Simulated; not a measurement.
**Effective band structure of Li3Sb with a Sb vacancy**

Wanted: the spectral function A(k,E) of Li3Sb with a Sb vacancy along the parent's path. Spin–orbit coupling is left out of the bands throughout.

Method: DFT, LDA, plane-wave PAW, default files, scalar-relativistic.

This is a report of a sequence of runs, with most program output left out.

The database entry behind the starting cell is an old determination (1937), so it need not match the best structure at ambient conditions.

## 1. The host crystal

Symmetry: Fm-3m, No. 225, cubic system. Conventional cell: a = 6.573 Å, b = 6.573 Å, c = 6.573 Å, α = 90.00°, β = 90.00°, γ = 90.00°. Nearest to Sb lie 8 Li at 2.85 Å. Li has 8 Li at 2.85 Å nearest. Nearest to Li lie 4 Li at 2.85 Å and 4 Sb at 2.85 Å. Farther neighbours are not listed.

Structure file:

```cif
data_structure
_symmetry_space_group_name_H-M 'Fm-3m'
_symmetry_Int_Tables_number 225
_cell_length_a 6.5730
_cell_length_b 6.5730
_cell_length_c 6.5730
_cell_angle_alpha 90.000
_cell_angle_beta 90.000
_cell_angle_gamma 90.000
_cell_volume 283.98
loop_
_atom_site_label
_atom_site_type_symbol
_atom_site_symmetry_multiplicity
_atom_site_Wyckoff_symbol
_atom_site_fract_x
_atom_site_fract_y
_atom_site_fract_z
_atom_site_occupancy
Sb1 Sb 4 a 0.00000 0.00000 0.00000 1
Li1 Li 4 b 0.50000 0.00000 0.00000 1
Li2 Li 8 c 0.25000 0.25000 0.75000 1
```

## 2. The host crystal

The perfect host is the reference for the supercell.

input.yaml reads:

```yaml
crystal:
  lattice:
    - [0.0, 3.2865, 3.2865]
    - [3.2865, 0.0, 3.2865]
    - [3.2865, 3.2865, 0.0]
  atoms:
    - { symbol: Sb, position: [0.0, 0.0, 0.0] }
    - { symbol: Li, position: [0.5, 0.5, 0.5] }
    - { symbol: Li, position: [0.75, 0.75, 0.75] }
    - { symbol: Li, position: [0.25, 0.25, 0.25] }
kpoints:
  mp_grid: { grid: [10, 10, 10] }
  band_path:
    path:
      - [[0.0, 0.0, 0.0], [0.5, 0.0, 0.5], [0.625, 0.25, 0.625]]
      - [[0.375, 0.375, 0.75], [0.0, 0.0, 0.0], [0.5, 0.5, 0.5], [0.5, 0.25, 0.75], [0.5, 0.0, 0.5]]
    npoints: 11
scf:
  occupations: { method: fermi_dirac, width: 0.05 }
  n_extra_bands: 12
hamiltonian:
  xc: lda
  pseudopotentials: { kind: paw }
output:
  forces: true
  stress: true
  dos:
    projected: true
    de: 0.05
    e_range: [-30, 12]
    nscf_kmesh: { grid: [14, 14, 14] }
  fatbands: true
```

Launch:

```bash
$ dft run input.yaml --threads 2 --pin off --max-ram 6144MiB --backend cpu --events-out ev --progress --plain --runs-dir out
```

Wall time 7 s (2 threads of Arm Neoverse V1, shared host); peak memory 0.36 GiB; 14 s of CPU time.

Numbers from this step:

```
free energy                                    : -6943.4974 eV
Fermi energy                                   : 5.636 eV
symmetry operations                            : 48
pressure                                       : -2.776 GPa
gap on the k-mesh                              : 0.7327 eV
zero of energy                                 : valence-band maximum
share of occupied states in no projected shell : 0.0156 of the occupied states in the window
gap on the path                                : 0.7243 eV
least direct gap on the path                   : 2.171 eV
valence top on path                            : 0.0084 eV
```

Electronic bands along the path, in eV, zero at the valence-band maximum; v1 is the highest filled band, c1 the lowest empty one:

```
          point     v4     v3     v2     v1    c1    c2    c3    c4
              Γ  -9.30   0.00   0.00   0.00  2.17  2.98  2.98  2.98
0.45 of the way  -8.98  -1.67  -1.22  -1.22  2.11  3.02  4.57  4.57
              X  -8.41  -3.27  -2.12  -2.12  0.73  3.08  6.87  6.87
0.45 of the way  -8.41  -3.21  -2.36  -2.04  0.99  3.33  6.36  6.55
              U  -8.43  -3.00  -2.88  -1.75  1.52  4.36  5.20  5.75
      jump to K  -8.43  -3.00  -2.88  -1.75  1.52  4.36  5.20  5.75
0.55 of the way  -8.96  -2.28  -1.44  -0.20  2.50  3.21  3.74  3.97
              Γ  -9.30   0.00   0.00   0.00  2.17  2.98  2.98  2.98
0.55 of the way  -8.98  -2.58  -0.43  -0.43  2.36  2.85  2.85  5.10
              L  -8.66  -3.73  -0.63  -0.63  2.23  2.23  2.28  5.80
0.55 of the way  -8.53  -3.40  -2.10  -1.52  2.52  2.84  4.87  5.91
              W  -8.41  -2.79  -2.79  -2.44  2.81  3.39  5.04  5.04
0.55 of the way  -8.41  -3.16  -2.31  -2.27  1.31  3.54  5.48  7.03
              X  -8.41  -3.27  -2.12  -2.12  0.73  3.08  6.87  6.87
```

Of the projections kept (Sb s, Sb p, Li s, not projected), the largest for each band there; the rest of the weight can lie on other orbitals:

```
point         v4         v3         v2         v1                  c1                  c2                  c3                  c4
    Γ  Li s 0.53  Sb p 0.97  Sb p 0.97  Sb p 0.97           Sb s 0.51  not projected 1.00  not projected 1.00  not projected 1.00
    X  Sb s 0.92  Sb p 0.64  Sb p 0.92  Sb p 0.92           Li s 0.89           Li s 0.97  not projected 0.92  not projected 0.92
    U  Sb s 0.95  Sb p 0.69  Sb p 0.69  Sb p 0.90           Li s 0.79  not projected 0.50  not projected 0.92  not projected 0.51
    K  Sb s 0.95  Sb p 0.69  Sb p 0.69  Sb p 0.90           Li s 0.79  not projected 0.50  not projected 0.92  not projected 0.51
    Γ  Li s 0.53  Sb p 0.97  Sb p 0.97  Sb p 0.97           Sb s 0.51  not projected 1.00  not projected 1.00  not projected 1.00
    L  Sb s 0.78  Sb p 0.55  Sb p 0.96  Sb p 0.96  not projected 1.00  not projected 1.00           Li s 0.74           Li s 0.83
```

The DOS has structure finer than the step of the table below, so its rows give means over 2 eV, whole bins alone (the curve runs from -29.3 to 10.8 eV). Peaks (eV: height): total -27.8: 100; Sb 5p -3.1: 2.40, -2.1: 2.06; Sb 5s -8.5: 4.93; Li 2s -8.7: 0.848, -3.2: 1.10, 2.2: 1.15, 3.1: 1.07; Li 2p* 6.9: 1.84, 8.7: 2.03, 9.6: 2.38, 10.6: 3.15.

* holds the states left over by the projection beside any projected weight of its own. Table of DOS by E, zero at the valence-band maximum; means over each step; values in states/eV/cell:

```
E (eV)   total   Sb 5p    Sb 5s    Li 2s   Li 2p*   Sb 4d
   -28    5.00  4.7e-5   1.3e-5  0.00170        0    5.00
   -26       0       0        0        0        0       0
   -24       0       0        0        0        0       0
   -22       0       0        0        0        0       0
   -20       0       0        0        0        0       0
   -18       0       0        0        0        0       0
   -16       0       0        0        0        0       0
   -14       0       0        0        0        0       0
   -12       0       0        0        0        0       0
   -10  0.0938  3.8e-5   0.0507   0.0431   6.7e-5       0
    -8   0.906  6.0e-4    0.724    0.177  0.00447       0
    -6       0       0        0        0        0       0
    -4   0.618   0.392   0.0131    0.205  0.00774  1.2e-4
    -2    1.87    1.50   0.0387    0.237   0.0986  2.5e-4
     0   0.524   0.462  0.00563   0.0252   0.0309       0
     2    1.29  0.0642   0.0884    0.562    0.576  4.4e-4
     4    2.04   0.175   0.0405    0.648     1.17  4.3e-4
     6    1.99   0.187   0.0195    0.440     1.34  2.9e-4
     8    1.75  0.0968  0.00804    0.266     1.38  1.6e-4
```

Simulated valence spectra by photon energy, shown to 13 eV, since a deeper line would dwarf them at some energies; the 100 % can be that line's tail at the edge; this run's widths, added to any smearing of the DOS itself: Gaussian 0.6 eV, Lorentzian 0.1 eV plus 0.03 an eV of depth. Table of intensity by binding energy, zero at the valence-band maximum; values in % of the maximum within 13 eV:

```
binding energy (eV)  21.2 eV  40.8 eV  900 eV  1486.7 eV  9251.7 eV
               -1.0     1.12     1.14    2.16       1.84      0.686
               -0.5     2.69     2.62    3.64       3.31       1.47
                0.0     17.0     15.9    16.8       16.4       8.50
                0.5     51.3     48.1    48.3       47.8       25.3
                1.0     80.0     76.2    74.2       73.5       39.2
                1.5     95.2     93.0    87.1       86.2       46.2
                2.0     97.9     99.0    88.4       87.4       47.1
                2.5     77.6     83.5    69.0       68.0       37.2
                3.0     77.9     90.1    66.2       65.0       35.7
                3.5     46.2     55.2    38.1       37.2       20.0
                4.0     9.33     11.3    9.15       8.59       4.31
                4.5     2.39     2.89    3.97       3.48       1.55
                5.0     1.29     1.64    3.27       2.76       1.20
                5.5    0.871     1.24    3.17       2.65       1.19
                6.0    0.671     1.13    3.36       2.82       1.40
                6.5    0.586     1.25    3.88       3.31       1.90
                7.0    0.608     1.73    5.09       4.51       3.09
                7.5    0.877     3.48    8.98       8.40       7.00
                8.0     2.69     14.2    32.7       32.3       31.3
                8.5     9.19     46.3    95.6       95.6       95.6
                9.0     9.05     37.1    63.4       63.0       62.3
                9.5     2.95     10.8    18.2       17.5       15.9
               10.0    0.805     2.89    7.35       6.56       4.74
               10.5    0.396     1.34    5.20       4.35       2.39
               11.0    0.259    0.817    4.53       3.62       1.54
               11.5        -    0.562    4.32       3.35       1.13
               12.0        -    0.416    4.30       3.26      0.907
               12.5        -    0.324    4.38       3.28      0.771
```

Recipe: projected DOS times atomic cross section and asymmetry factor (unpolarised light, 54.7° from the beam), occupied states only, Fermi edge at 20 K, a Lorentzian width of 0.1 eV growing by 0.03 eV per eV of binding energy, and a resolution of 0.6 eV. Curves are cut 10 eV under the photon energy, above any shell that the free atom's threshold puts out of reach, or at the lower edge of the window: 11.2 eV at 21.2 eV, 26.7 eV at 40.8 eV, 29.3 eV at 900 eV, 29.3 eV at 1486.7 eV and 29.3 eV at 9251.7 eV. Matrix elements of the solid and inelastic losses aren't modelled, nor non-dipole terms, which matter above 3 keV.

Share of each shell in the spectrum's area (%), by photon energy:

```
shell  21.2 eV  40.8 eV  900 eV  1486.7 eV  9251.7 eV
Sb 5s      0.5     10.5     2.0        2.8       19.0
Sb 5p     87.0     66.2     4.0        5.5       19.2
Sb 4d      0.0      0.0    93.9       91.7       61.8
Li 2s     12.1     23.0     0.0        0.0        0.0
```

At this level the gap is 0.72 eV on the path.

## 3. Relaxing the atoms

System of this step: Li4Sb. The cell holds 15 atoms: 3 Sb and 12 Li. Cell: a = 6.573 Å, b = 6.573 Å, c = 6.573 Å, α = 90.0°, β = 90.0°, γ = 90.0°. It derives from Li3Sb. How the cell was made: vacancy; removed: Sb. Nearest the centre at fractional (0.000, 0.000, 0.000): Li8 at 2.85 Å, Li15 at 2.85 Å, Li14 at 2.85 Å, Li13 at 2.85 Å, Li12 at 2.85 Å, Li11 at 2.85 Å, Li10 at 2.85 Å, Li9 at 2.85 Å.

Atoms near a foreign or missing neighbour move off the ideal sites, so they are relaxed first.

input.yaml reads:

```yaml
crystal:
  lattice:
    - [6.573, 0.0, 0.0]
    - [0.0, 6.573, 0.0]
    - [0.0, 0.0, 6.573]
  atoms:
    - { symbol: Sb, position: [0.5, 0.5, 0.0] }
    - { symbol: Sb, position: [0.5, 0.0, 0.5] }
    - { symbol: Sb, position: [0.0, 0.5, 0.5] }
    - { symbol: Li, position: [0.5, 0.5, 0.5] }
    - { symbol: Li, position: [0.0, 0.0, 0.5] }
    - { symbol: Li, position: [0.0, 0.5, 0.0] }
    - { symbol: Li, position: [0.5, 0.0, 0.0] }
    - { symbol: Li, position: [0.75, 0.75, 0.75] }
    - { symbol: Li, position: [0.25, 0.25, 0.75] }
    - { symbol: Li, position: [0.25, 0.75, 0.25] }
    - { symbol: Li, position: [0.75, 0.25, 0.25] }
    - { symbol: Li, position: [0.25, 0.25, 0.25] }
    - { symbol: Li, position: [0.75, 0.75, 0.25] }
    - { symbol: Li, position: [0.75, 0.25, 0.75] }
    - { symbol: Li, position: [0.25, 0.75, 0.75] }
kpoints:
  mp_grid: { grid: [4, 4, 4] }
scf:
  occupations: { method: fermi_dirac, width: 0.05 }
  n_extra_bands: 17
hamiltonian:
  xc: lda
  pseudopotentials: { kind: paw }
output:
  forces: true
relax:
  f_tol: 0.04
  max_steps: 40
```

Elapsed: 9.3 s, on 2 threads; peak memory 0.56 GiB; 18 s of CPU time.

This run has no spin polarisation although its electron count is odd.

Relaxation path:

```
step  energy less that of the first step (eV)  largest force component (eV/Å)
   1                                   0.0000                          0.0422
   2                                  -0.0028                          0.0362
```

The run keeps the 48 symmetry operations that it works with, so distortions that break them were not tested.

The atoms that moved most (Å):

```
atom      dx      dy      dz  length
 Li8  -0.043  -0.043  -0.043   0.075
Li15   0.043  -0.043  -0.043   0.075
Li14  -0.043   0.043  -0.043   0.075
Li13  -0.043  -0.043   0.043   0.075
Li12   0.043   0.043   0.043   0.075
Li11  -0.043   0.043   0.043   0.075
Li10   0.043  -0.043   0.043   0.075
 Li9   0.043   0.043  -0.043   0.075
```

Final coordinates:

```cif
data_structure
_symmetry_space_group_name_H-M 'P 1'
_symmetry_Int_Tables_number 1
_cell_length_a 6.5730
_cell_length_b 6.5730
_cell_length_c 6.5730
_cell_angle_alpha 90.000
_cell_angle_beta 90.000
_cell_angle_gamma 90.000
_cell_volume 283.98
loop_
_atom_site_label
_atom_site_type_symbol
_atom_site_fract_x
_atom_site_fract_y
_atom_site_fract_z
_atom_site_occupancy
Sb1 Sb 0.50000 0.50000 0.00000 1
Sb2 Sb 0.50000 0.00000 0.50000 1
Sb3 Sb 0.00000 0.50000 0.50000 1
Li4 Li 0.50000 0.50000 0.50000 1
Li5 Li 0.00000 0.00000 0.50000 1
Li6 Li 0.00000 0.50000 0.00000 1
Li7 Li 0.50000 0.00000 0.00000 1
Li8 Li 0.74340 0.74340 0.74340 1
Li9 Li 0.25660 0.25660 0.74340 1
Li10 Li 0.25660 0.74340 0.25660 1
Li11 Li 0.74340 0.25660 0.25660 1
Li12 Li 0.25660 0.25660 0.25660 1
Li13 Li 0.74340 0.74340 0.25660 1
Li14 Li 0.74340 0.25660 0.74340 1
Li15 Li 0.25660 0.74340 0.74340 1
```

This step gave:

```
free energy             : -21434.4287 eV
energy at zero smearing : -21434.4092 eV
smearing term TS        : 0.03893 eV
Fermi energy            : 5.006 eV
```

(Part 1 of 3 ends here.)

[Logs are printed without paths, hosts, clocks, repeated set-up lines and the standing remarks that a program may print on its own settings, such as how far it seeks lower states.]

[Hosts, paths, dates, database ids (printed as entryN), source tags and the programs' standing remarks are cut or masked in the printed files.]

[Maps of the electrostatic potential energy from the program leave out the sawtooth potential of an applied field or a dipole correction, so their vacuum need not be flat; work functions include it.]
